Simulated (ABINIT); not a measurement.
Planning a run of ABINIT 10.8.3 on CsI (Pm-3m). The input:

```
acell 3*1.0 Angstrom
rprim 
  4.566700000000 0.000000000000 0.000000000000
  0.000000000000 4.566700000000 0.000000000000
  0.000000000000 0.000000000000 4.566700000000
ntypat 2
znucl 55 53
natom 2
typat 1 2
xred 
  0.000000000000 0.000000000000 0.000000000000
  0.500000000000 0.500000000000 0.500000000000
pp_dirpath "pseudos"
pseudos "Cs.upf, I.upf"
ecut 31
ngkpt 4 4 4
nshiftk 1
shiftk 0 0 0
kptopt 1
chksymbreak 0
istwfk *1
occopt 1
irdwfk 1
optdriver 3
nband 162
ecuteps 5
inclvkb 2
awtr 1
symchi 1
irdqps 1
gwcalctyp 28
nqptdm 9
qptdm 
  0.2500000000 0.0000000000 0.0000000000
  0.5000000000 0.0000000000 0.0000000000
  0.2500000000 0.2500000000 0.0000000000
  0.5000000000 0.2500000000 0.0000000000
  0.5000000000 0.5000000000 0.0000000000
  0.2500000000 0.2500000000 0.2500000000
  0.5000000000 0.2500000000 0.2500000000
  0.5000000000 0.5000000000 0.2500000000
  0.5000000000 0.5000000000 0.5000000000
indata_prefix "in"
outdata_prefix "out"
tmpdata_prefix "tmp"
```

```sh
OMP_NUM_THREADS=1 mpirun -n 8 abinit run.abi > log; mrgscr < mrgscr.stdin
```

**Question.** Estimate wall time and host memory on 8 MPI ranks of Intel Xeon Platinum 8259CL at 2.50GHz (Skylake/Cascade Lake), shared host.

It took 57 s; on shared hardware allow 28 s to 1.9 min. Peak host memory was 2.1 GiB.

[Paths, hosts, dates, memory and timing lines, banners, echoed tables and standing remarks are left out of the program output.]

[Logs are printed without paths, hosts, clocks, repeated set-up lines and the standing remarks that a program may print on its own settings, such as how far it seeks lower states.]

[Runs of the session that timed out or met a known fault of the program may be left out.]

[Hosts, paths, dates, database ids (printed as entryN), source tags and the programs' standing remarks are cut or masked in the printed files.]

[G0W0 gaps are taken among the corrected bands and points alone; a level outside them can change the order at an edge.]

[Where the unnamed code stands beside ABINIT at settings called matched, ABINIT's density can come from a denser mesh and the files from another edition; pairs whose starting gaps differed by over 0.03 eV were left out, so agreement reads better than it is.]
